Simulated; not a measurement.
# How many bands does the GW gap of Si3NiP4 (I-42m) need?

Aim: see how the G0W0 gap of Si3NiP4 (I-42m) on LDA moves with empty bands and screening cutoff, and what each rung costs.

Program: an electronic-structure code. Level of theory: G0W0 on LDA, plane waves, PAW. Results are calculated unless marked as measured.

In doubt: one-shot GW on d or f shells is unsure, so the values of those runs are not to be relied on.

### 1. The structure

Symmetry: I-42m, No. 121, tetragonal system. Conventional cell: a = 5.160 Å, b = 5.160 Å, c = 10.350 Å, α = 90.00°, β = 90.00°, γ = 90.00°. Nearest to Si lie 4 P at 2.24 Å. Nearest to Si lie 4 P at 2.28 Å. Nearest to Ni lie 4 P at 2.16 Å. P has 1 Ni at 2.16 Å and 3 Si at 2.24 to 2.28 Å nearest. Farther neighbours are not listed.

The cell and positions come from the Crystallography Open Database and are kept as given unless a step says otherwise. The default PAW set here is soft_2. Its files were made with PBE.

### 2. 179 empty bands, screening to 69 eV

Now the one-shot GW correction: screening in the RPA, then the self-energy of the levels asked for.

The input, input.yaml:

```yaml
crystal:
  lattice:
    - [-2.5799, 2.5799, 5.175]
    - [2.5799, -2.5799, 5.175]
    - [2.5799, 2.5799, -5.175]
  atoms:
    - { symbol: Si, position: [0.5, 0.5, 0.0] }
    - { symbol: Si, position: [0.25, 0.75, 0.5] }
    - { symbol: Si, position: [0.75, 0.25, 0.5] }
    - { symbol: Ni, position: [0.0, 0.0, 0.0] }
    - { symbol: P, position: [0.6386, 0.1242, 0.0] }
    - { symbol: P, position: [0.8758, 0.8758, 0.5144] }
    - { symbol: P, position: [0.1242, 0.6386, 0.0] }
    - { symbol: P, position: [0.3614, 0.3614, 0.4856] }
kpoints:
  mp_grid: { grid: [4, 4, 4] }
hamiltonian:
  xc: lda
scf:
  occupations: { method: fixed }
gw:
  n_empty_bands: 179
  ecut_chi: 69
  qp_bands: [v2, c2]
  qp_kpoints: band_edges
  screening: { model: contour_deformation }
```

Command:

```console
$ dft run input.yaml --threads 3 --pin off --max-ram 92160MiB --backend cuda --events-out ev --progress --plain --runs-dir out --devices 1 --max-vram 13GiB
```

Numbers of over 12 decimals in the logs are rounded to 6 here.

Output:

```text
GPUs: using 1 of 1 available (devices: 1).
Engine: dft, x86_64-unknown-linux-gnu
Pseudopotentials: kind: paw
Pseudopotential: Si, paw, valence charge 4, recommended cutoff 420 eV (normal), Si.paw
Pseudopotential: Ni, paw, valence charge 18, recommended cutoff 420 eV (normal), Ni.paw
Pseudopotential: P, paw, valence charge 5, recommended cutoff 420 eV (normal), P.paw
Functional definition: SPW92
  exchange = slater_x
  correlation = pw_c
device memory: the entry about to start is reckoned to put 2.6 GiB on a device that reports 25.2 GiB free (of which the cap on the GPU budget leaves the run 13.0 GiB)
GPU FFT provider: cuFFT
GPU libraries: cuBLAS 13.8.2, cuFFT 12.4.0, cuSOLVER 12.3.4
Crystal: 8 atoms, lattice volume = 137.777 Å³
Basis set: ecut = 420 eV, 2705 PW (Γ)
Bands: 33, of which v1, the nominal top of the filled ones, is band 25 counted from 1 (24 counted from 0)
Symmetry: 8 space group operations
Space group: I-42m (ITA 121), of the structure as read, at distance tolerance 5.2e-5 Å
k-points: 13 of 64 (time reversal used)
Non-local potential: Si, projectors of the file, l = 0: 2, l = 1: 2, l = 2: 2
Non-local potential: Ni, projectors of the file, l = 0: 3, l = 1: 2, l = 2: 3, l = 3: 1
Non-local potential: P, projectors of the file, l = 0: 2, l = 1: 2, l = 2: 2
PAW form: soft (Blöchl's): semilocal exchange-correlation on the pseudo side does not see the compensation charge
PAW frozen core: Si, regenerated for the run's functional, and the local potential with it (the file was generated under x = pbe(κ = 0.804, μ = 0.219515), c = pbe(β = 0.066725))
PAW frozen core: Ni, regenerated for the run's functional, and the local potential with it (the file was generated under x = pbe(κ = 0.804, μ = 0.219515), c = pbe(β = 0.066725))
PAW frozen core: P, regenerated for the run's functional, and the local potential with it (the file was generated under x = pbe(κ = 0.804, μ = 0.219515), c = pbe(β = 0.066725))
PAW one-centre angular grid: Si, 110 points (default); XC on 64 Gauss nodes
PAW one-centre angular grid: Ni, 590 points (default); XC on 64 Gauss nodes
PAW one-centre angular grid: P, 110 points (default); XC on 64 Gauss nodes
Initial density: superposition of atomic densities (neutral atoms: chi_scale 0, normalization atom), corrected by the library's trained network
Initial wavefunctions: pseudopotential atomic-orbital guess
GPU buffer pool allocated for 91125 grid points (all kernels)
GPU transforms: local potential and band sums: pruned to the plane-wave sphere, on 45×45×45
Functional: x = slater, c = lda
SCF iter   1: F=—  HF=-10505.559935 eV  |F-HF|=—  |Δ(HF+E_count)|=         —  Δρ=8.50e-3  dr2=5.73e-2  ethr=1.77e-3  ⟨swp⟩=6.0  Hψ=1945  notcnv=0  defer=67
preconditioner: auto → Resta (q_TF=auto, 2.304 Å⁻¹)  ε∞=7.5  [insulator: Δε(μ)=0.283 eV  Ē_g=8.037 eV  n_scr=30 (ndim 8)  ℏωp=20.5 eV  f_vac=0.000  ε∞_Penn≈7.5]
SCF iter   2: F=—  HF=-10505.572747 eV  |F-HF|=—  |Δ(HF+E_count)|=   1.28e-2  Δρ=1.52e-2  dr2=2.61e-1  ethr=1.15e-4  ⟨swp⟩=3.0  Hψ=905  notcnv=0  defer=77
SCF iter   3: F=—  HF=-10505.551336 eV  |F-HF|=—  |Δ(HF+E_count)|=   2.14e-2  Δρ=5.31e-3  dr2=2.49e-2  ethr=1.15e-4  ⟨swp⟩=2.4  Hψ=756  notcnv=0  defer=73
SCF iter   4: F=—  HF=-10505.548505 eV  |F-HF|=—  |Δ(HF+E_count)|=   2.83e-3  Δρ=4.56e-4  dr2=1.86e-4  ethr=4.98e-5  ⟨swp⟩=2.2  Hψ=618  notcnv=0  defer=76
SCF iter   5: F=—  HF=-10505.548454 eV  |F-HF|=—  |Δ(HF+E_count)|=   5.14e-5  Δρ=1.70e-4  dr2=2.63e-5  ethr=3.72e-7  ⟨swp⟩=2.8  Hψ=797  notcnv=0  defer=76
SCF iter   6: F=—  HF=-10505.548452 eV  |F-HF|=—  |Δ(HF+E_count)|=   1.85e-6  Δρ=2.85e-5  dr2=9.53e-7  ethr=5.26e-8  ⟨swp⟩=2.1  Hψ=495  notcnv=0  defer=76
SCF iter   7: F=—  HF=-10505.548452 eV  |F-HF|=—  |Δ(HF+E_count)|=   1.37e-7  Δρ=3.52e-5  dr2=1.48e-6  ethr=1.91e-9  ⟨swp⟩=2.8  Hψ=765  notcnv=0  defer=76
SCF iter   8: F=-10505.548452 eV  HF=-10505.548452 eV  |F-HF|=7.35e-9  |Δ(HF+E_count)|=   1.10e-7  Δρ=2.67e-6  dr2=7.10e-9  ethr=2.00e-10  ⟨swp⟩=11.7  Hψ=2537  notcnv=0
SCF 1 converged in 8 iterations: F = -10505.548452 eV  dr2 = 7.10e-9
  greatest PAW one-centre occupation: 1.002 electrons in one spin orbital (limit 2), on the Ni atom at site 3 (counted from 0), in its partial waves of l = 1
device memory: the entry about to start is reckoned to put 3.5 GiB on a device that reports 25.2 GiB free (of which the cap on the GPU budget leaves the run 13.0 GiB)
NSCF: frozen V_eff on 13 k-points
the band table was solved once the SCF had ended and its energy, with any forces and stress, was formed, with the checks that follow a solve (1940 applications of the Hamiltonian). They found nothing against the state; the energy, forces and stress were not computed again (output.eigenvalues in the input reference)
device memory: the entry about to start is reckoned to put 4.5 GiB on a device that reports 32.3 GiB free (of which the cap on the GPU budget leaves the run 13.0 GiB)
NSCF: frozen V_eff on 13 k-points
G₀W₀ screening: q 1/13
[... further progress lines ...]
device memory: the entry about to start is reckoned to put 0.7 GiB on a device that reports 38.3 GiB free (of which the cap on the GPU budget leaves the run 13.0 GiB)
NSCF: frozen V_eff on 1 k-points
device memory: the entry about to start is reckoned to put 0.7 GiB on a device that reports 38.3 GiB free (of which the cap on the GPU budget leaves the run 13.0 GiB)
NSCF: frozen V_eff on 1 k-points
SCF converged after 8 iterations
Free energy (F): -10505.548452 eV
Harris-Foulkes:  -10505.548452 eV  (|F-HF|=7.35e-9)
Internal energy: -10505.548452 eV  (E = F + TS)
E sigma→0 (E₀):  -10505.548452 eV
Fermi energy:    8.615041 eV
--- Per-component energies (eV) ---
  E_band       = -388.288310
  E_kinetic    = 698.608609
  E_local      = -6228.095044  (includes V_loc(G=0)·N_el)
  E_nonlocal   = 858.245199
  E_hartree    = 2676.080319
  E_xc         = -498.772755
  E_vxc        = -501.023981  (∫ρ·V_xc dr)
  E_paw        = -5182.016825  (= ΣΔE_a)
  E_vpaw       = -568.191516  (= ΣTr[D̂ρ^β])
  E_aug_tail   = 0.000434  (compensation charges beyond the density's cutoff)
  E_ewald      = -2830.754907
  E_core_change = 1.156519  (= ΣΔE_core)
  E_smearing   = -0.000000  (= −TS)
  E_closure    = -0.000000  (closes the sum)
  Σ components = -10505.548452   (vs F -10505.548452, Δ=0.00e0)
--- Band table (eV; the first three rows and the last of 13) ---
  k-point 0: bands = [... 21 lower, 6.9652, 8.1978, 8.6150, 8.6150, 9.1160, 9.3011, 10.7620, 10.7620, ... 4 higher]
  k-point 1: bands = [... 21 lower, 7.0118, 7.2460, 7.5608, 8.5054, 9.3967, 10.6293, 10.8382, 11.1324, ... 4 higher]
  k-point 2: bands = [... 21 lower, 7.0657, 7.8701, 8.2202, 8.3068, 9.3016, 9.9638, 10.1724, 11.1775, ... 4 higher]
  k-point 12: bands = [... 21 lower, 6.3747, 7.5892, 7.5892, 7.6803, 8.9090, 9.0048, 9.0048, 9.2245, ... 4 higher]
--- G₀W₀: contour deformation, 8 samples at zero and on the imaginary axis and 1 off it, 64 q-points, 179 empty bands' worth ---
  eigenvalues of the whole cell's RPA ε∞ on this k-mesh (on a slab, of 1 + 4πα/V) = 18.9354, 18.9354, 20.5952; static W/v taken at q = 0 is 0.051473
  bands read: the sum over 204 bands ends inside a degenerate multiplet in 1 slot, whose members it reads at an even weight; the widest, k=8: bands 204 to 205 (counted from 1) at 1/2 each
  gw.qp_kpoints: band_edges: 10 of 13 stored k-points solved, in 1 pass; an edge of the gap read off the rows below is read off those points alone
    valence top: of the k-points left out ik 4 came nearest to being solved in a further pass, in band 25 (counted from 1, as in the quasiparticle table): it holds the edge there only if its correction is more favourable than any solved in that band by at least 0.532 eV; those differ by 0.187 eV
    conduction bottom: of the k-points left out ik 11 came nearest to being solved in a further pass, in band 26 (counted from 1, as in the quasiparticle table): it holds the edge there only if its correction is more favourable than any solved in that band by at least 0.895 eV; those differ by 0.178 eV
    ik  band        ε_KS         Σx   Σc(E_QP)       V_xc       Z   E_QP_lin       E_QP  E_QP is
     0    24      8.6150   -23.4964     2.5856   -21.2316  0.7228     8.9342     8.9359  root
     0    25      8.6150   -23.4964     2.5856   -21.2316  0.7228     8.9342     8.9359  root
     0    26      9.1160   -18.4789    -1.4615   -20.5044  0.7301     9.6841     9.6800  root
     0    27      9.3011   -12.5424    -3.0954   -16.2206  0.7504     9.8904     9.8839  root
     1    24      7.5608   -26.1219     3.6793   -22.8229  0.6793     7.9356     7.9410  root
     1    25      8.5054   -23.5047     2.6849   -21.1320  0.7193     8.8157     8.8175  root
     1    26      9.3967   -10.0368    -3.5271   -14.0759  0.7555     9.9147     9.9086  root
     1    27     10.6293    -9.5474    -4.1606   -14.2917  0.7418    11.2208    11.2130  root
     2    24      8.2202   -19.7003     1.9576   -18.0044  0.7291     8.4804     8.4818  root
     2    25      8.3068   -27.1513     3.5910   -23.9348  0.7000     8.6778     8.6813  root
     2    26      9.3016   -16.0176    -2.4213   -19.0891  0.7382     9.9585     9.9517  root
     2    27      9.9638    -7.6095    -4.2436   -12.3802  0.7559    10.4984    10.4908  root
     3    24      7.7066   -24.7776     3.3385   -21.7784  0.6935     8.0425     8.0460  root
     3    25      8.2749   -24.3190     2.8730   -21.7855  0.7130     8.6119     8.6144  root
     3    26      9.8841    -9.4192    -3.7340   -13.6365  0.7529    10.3744    10.3674  root
     3    27     10.1238   -10.6620    -3.5918   -14.7761  0.7479    10.6522    10.6460  root
     6    24      7.9953   -24.6226     3.1391   -21.8143  0.7052     8.3233     8.3261  root
     6    25      8.2657   -24.9771     3.1388   -22.1698  0.7080     8.5947     8.5973  root
     6    26      9.4361    -9.8327    -3.6492   -14.0221  0.7565     9.9828     9.9763  root
     6    27      9.6779   -12.2341    -3.1591   -15.9306  0.7471    10.2211    10.2153  root
     7    24      8.1956   -24.8956     3.1313   -22.1083  0.7059     8.5367     8.5395  root
     7    25      8.1956   -24.8956     3.1313   -22.1083  0.7059     8.5367     8.5395  root
     7    26      9.8839   -10.1399    -3.7970   -14.5192  0.7498    10.4739    10.4662  root
     7    27      9.8839   -10.1399    -3.7970   -14.5192  0.7498    10.4739    10.4662  root
[...]
10    24      7.7624   -28.9014     4.2237   -25.0953  0.6770     8.1742     8.1800  root
    10    25      7.9077   -26.4384     3.6172   -23.1805  0.6927     8.2632     8.2670  root
    10    26      9.3710    -9.8790    -3.4267   -13.7959  0.7586     9.8680     9.8611  root
    10    27     10.4671    -8.6223    -4.1131   -13.2758  0.7512    11.0145    11.0074  root
    12    24      7.5892   -20.9874     2.7517   -18.4649  0.7048     7.8168     7.8184  root
    12    25      7.6803   -30.6169     4.5077   -26.5896  0.6660     8.1523     8.1607  root
    12    26      8.9090    -9.1674    -3.5250   -13.1641  0.7597     9.3862     9.3807  root
    12    27      9.0048   -15.5602    -2.2307   -18.3442  0.7380     9.5624     9.5580  root
```

It took 19 s on 1 × NVIDIA H100 80GB HBM3 (shared by 6 runs) with 3 threads of AMD EPYC 7R13 (Zen 3), shared host; peak memory 1.3 GiB.

Numbers from this step:

- bands summed: 204
- RPA ε∞ on this mesh (eigenvalues): 18.94, 18.94, 20.60
- plane waves in the screening matrix: 187
- q-points in the mesh: 64
- G0W0 gap on the mesh: 0.4448 eV
- k of the valence top: 0, 0, 0
- k of the conduction bottom: -0.5, -0.5, -0.5
- starting gap on the mesh: 0.2940 eV
- Z at the valence top: 0.7228
- Z at the conduction bottom: 0.7597
- least direct G0W0 gap on the computed points: 0.7441 eV

The gap on the mesh goes from 0.29 eV to 0.44 eV, a correction of +0.15 eV. Between the two edge states, bare exchange in place of the xc potential would open the gap by 6.26 eV, and correlation takes back 6.11 eV.

### 3. 507 empty bands, screening to 138 eV

Bands and screening cutoff are moved together, since each hides the error of the other.

input.yaml, as its differences from that of step 2:

```diff
@@ -21,4 +21,4 @@
 gw:
-  n_empty_bands: 179
-  ecut_chi: 69
+  n_empty_bands: 507
+  ecut_chi: 138
   qp_bands: [v2, c2]
```

Output:

```text
GPUs: using 1 of 1 available (devices: 1).
[...]
GPU FFT provider: cuFFT
GPU libraries: cuBLAS 13.8.2, cuFFT 12.4.0, cuSOLVER 12.3.4
Crystal: 8 atoms, lattice volume = 137.777 Å³
Basis set: ecut = 420 eV, 2705 PW (Γ)
Bands: 33, of which v1, the nominal top of the filled ones, is band 25 counted from 1 (24 counted from 0)
Symmetry: 8 space group operations
[...]
k-points: 13 of 64 (time reversal used)
[...]
GPU buffer pool allocated for 91125 grid points (all kernels)
[...]
SCF iter   1: F=—  HF=-10505.559935 eV  |F-HF|=—  |Δ(HF+E_count)|=         —  Δρ=8.50e-3  dr2=5.73e-2  ethr=1.77e-3  ⟨swp⟩=6.0  Hψ=1945  notcnv=0  defer=67
[...]
SCF iter   8: F=-10505.548452 eV  HF=-10505.548452 eV  |F-HF|=7.35e-9  |Δ(HF+E_count)|=   1.10e-7  Δρ=2.67e-6  dr2=7.10e-9  ethr=2.00e-10  ⟨swp⟩=11.7  Hψ=2537  notcnv=0
SCF 1 converged in 8 iterations: F = -10505.548452 eV  dr2 = 7.10e-9
[...]
NSCF: frozen V_eff on 13 k-points
[...]
G₀W₀ screening: q 1/13
[... further progress lines ...]
[...]
SCF converged after 8 iterations
Free energy (F): -10505.548452 eV
[...]
Internal energy: -10505.548452 eV  (E = F + TS)
E sigma→0 (E₀):  -10505.548452 eV
Fermi energy:    8.615041 eV
[...]
--- Band table (eV; the first three rows and the last of 13) ---
  k-point 0: bands = [... 21 lower, 6.9652, 8.1978, 8.6150, 8.6150, 9.1160, 9.3011, 10.7620, 10.7620, ... 4 higher]
  k-point 1: bands = [... 21 lower, 7.0118, 7.2460, 7.5608, 8.5054, 9.3967, 10.6293, 10.8382, 11.1324, ... 4 higher]
  k-point 2: bands = [... 21 lower, 7.0657, 7.8701, 8.2202, 8.3068, 9.3016, 9.9638, 10.1724, 11.1775, ... 4 higher]
  k-point 12: bands = [... 21 lower, 6.3747, 7.5892, 7.5892, 7.6803, 8.9090, 9.0048, 9.0048, 9.2245, ... 4 higher]
[...]
0    24      8.6150   -23.4964     2.3728   -21.2316  0.7182     8.7228     8.7231  root
     0    25      8.6150   -23.4964     2.3728   -21.2316  0.7182     8.7228     8.7231  root
     0    26      9.1160   -18.4789    -1.6264   -20.5044  0.7262     9.5174     9.5151  root
     0    27      9.3011   -12.5424    -3.2849   -16.2206  0.7475     9.6974     9.6944  root
     1    24      7.5608   -26.1219     3.5628   -22.8229  0.6745     7.8219     7.8246  root
     1    25      8.5054   -23.5047     2.4858   -21.1320  0.7148     8.6182     8.6184  root
     1    26      9.3967   -10.0368    -3.7194   -14.0759  0.7531     9.7185     9.7163  root
     1    27     10.6293    -9.5474    -4.4131   -14.2917  0.7391    10.9632    10.9605  root
[...]
12    24      7.5892   -20.9874     2.5903   -18.4649  0.7008     7.6569     7.6571  root
    12    25      7.6803   -30.6169     4.4060   -26.5896  0.6606     8.0535     8.0590  root
    12    26      8.9090    -9.1674    -3.7144   -13.1641  0.7576     9.1928     9.1913  root
    12    27      9.0048   -15.5602    -2.3706   -18.3442  0.7347     9.4208     9.4181  root
```

Wall time 41 s (1 × NVIDIA H100 80GB HBM3 (shared by 6 runs) with 3 threads); peak memory 2 GiB.

This step gave:

```
bands summed                                 : 532
RPA ε∞ on this mesh (eigenvalues)            : 18.88, 18.88, 20.55
plane waves in the screening matrix          : 485
q-points in the mesh                         : 64
G0W0 gap on the mesh                         : 0.4682 eV
k of the valence top                         : 0, 0, 0
k of the conduction bottom                   : -0.5, -0.5, -0.5
starting gap on the mesh                     : 0.2940 eV
Z at the valence top                         : 0.7182
Z at the conduction bottom                   : 0.7576
least direct G0W0 gap on the computed points : 0.7920 eV
```

Against the run with 4×4×4 mesh, 179 empty bands, screening to 69 eV, the gap moves by +0.02 eV.

### 4. 1091 empty bands, screening to 230 eV

input.yaml, as its differences from that of step 3:

```diff
@@ -21,4 +21,4 @@
 gw:
-  n_empty_bands: 507
-  ecut_chi: 138
+  n_empty_bands: 1091
+  ecut_chi: 230.0
   qp_bands: [v2, c2]
```

Output:

```text
GPUs: using 1 of 1 available (devices: 1).
[...]
GPU FFT provider: cuFFT
GPU libraries: cuBLAS 13.8.2, cuFFT 12.4.0, cuSOLVER 12.3.4
Crystal: 8 atoms, lattice volume = 137.777 Å³
Basis set: ecut = 420 eV, 2705 PW (Γ)
Bands: 33, of which v1, the nominal top of the filled ones, is band 25 counted from 1 (24 counted from 0)
Symmetry: 8 space group operations
[...]
k-points: 13 of 64 (time reversal used)
[...]
1    27     10.6293    -9.5474    -4.5019   -14.2917  0.7385    10.8732    10.8717  root
[...]
12    24      7.5892   -20.9874     2.5209   -18.4649  0.6989     7.5876     7.5876  root
    12    25      7.6803   -30.6169     4.3368   -26.5896  0.6561     7.9860     7.9898  root
    12    26      8.9090    -9.1674    -3.7827   -13.1641  0.7570     9.1238     9.1230  root
    12    27      9.0048   -15.5602    -2.4369   -18.3442  0.7328     9.3535     9.3519  root
[key lines of the parts left out:]
SCF converged after 8 iterations
Free energy (F): -10505.548452 eV
Fermi energy:    8.615041 eV
```

Wall time 3.1 min (1 × NVIDIA H100 80GB HBM3 (shared by 6 runs) with 3 threads); peak memory 4.6 GiB.

This step gave:

```
bands summed                                 : 1116
RPA ε∞ on this mesh (eigenvalues)            : 18.86, 18.86, 20.52
plane waves in the screening matrix          : 1065
G0W0 gap on the mesh                         : 0.4952 eV
k of the valence top                         : 0, 0, 0
k of the conduction bottom                   : -0.5, -0.5, -0.5
starting gap on the mesh                     : 0.2940 eV
least direct G0W0 gap on the computed points : 0.8082 eV
```

Against the run with 4×4×4 mesh, 507 empty bands, screening to 138 eV, the gap moves by +0.03 eV.

[end of part 1 of 2]

[Paths, hosts, dates, memory and timing lines, banners, echoed tables and standing remarks are left out of the program output.]

[Logs are printed without paths, hosts, clocks, repeated set-up lines and the standing remarks that a program may print on its own settings, such as how far it seeks lower states.]

[Runs of the session that timed out or met a known fault of the program may be left out.]

[Cells called generated may have been cut or substituted from an entry of the Crystallography Open Database or the Materials Project.]

[Hosts, paths, dates, database ids (printed as entryN), source tags and the programs' standing remarks are cut or masked in the printed files.]
